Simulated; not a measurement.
# Trilayer T-ZrS2 in a field along the normal: induced dipole (PBEsol)

A gate puts a field across trilayer T-ZrS2. How large is the induced dipole, and what happens to the gap?

All values are computed: unnamed code, PBEsol, plane waves, no spin–orbit coupling; sawtooth field with a dipole correction, atoms held at their zero-field places, cell area 11.41 Å². The field is the one in the vacuum. Energy changes count from the zero-field run.

| field (V/Å) | dipole (e·Å) | energy change (meV) | gap on the path (eV) |
| --- | --- | --- | --- |
| 0.05 | 0.045 | -1.1 | 0.84 |
| 0.1 | ? | ? | ? |
| 0.2 | 0.181 | -18.1 | 0.74 |
| 0.3 | 0.271 | -40.6 | 0.61 |
| 0.4 | 0.361 | -72.3 | 0.47 |

**Fit.** A least-squares line through the shown values, as rounded, is dipole = 0.000 + 0.903 × field (V/Å); it misses them by 0.000 e·Å at most. The fit misses the rows by 0.000 e·Å on average, and their plain mean by 0.102 e·Å, so the fit does better. The slope is the electronic polarisability of the cell, α = 0.903 e·Å²/V. It also sets the energy, −αF²/2 for a sheet without a dipole of its own: -72.2 meV at 0.4 V/Å. From the weakest to the strongest field the gap on the path changes by -0.37 eV, since the field shifts the levels of one sheet against the other.

**The withheld row.** The prediction is 0.000 + 0.903 × (0.1) = 0.090 e·Å. The run gave dipole 0.090 e·Å, energy change -4.5 meV, gap on the path 0.82 eV. The miss in dipole is +0.000 e·Å, within the scatter of the fitted rows. The mean of the shown rows would have missed by -0.124 e·Å.

Ions don't move, so the lattice part of the screening is missing; semilocal functionals overestimate polarisabilities somewhat.

Measured cost of this study's runs, whether or not they are used above (ZrS2, 9 atoms, cutoff 420 eV), all on 4 threads of Intel Xeon at 2.50GHz (Skylake/Cascade Lake), shared host:

| run | level | k-mesh | runs | wall time |
| --- | --- | --- | --- | --- |
| relaxation of atoms | PBEsol+D3(BJ) | 6×6×1 | 1 | 37 s |
| SCF, states at listed k-points and DOS | PBEsol | 12×12×1 | 1 | 38 s |
| SCF and bands | PBEsol | 12×12×1 | 5 | 52 to 56 s each |
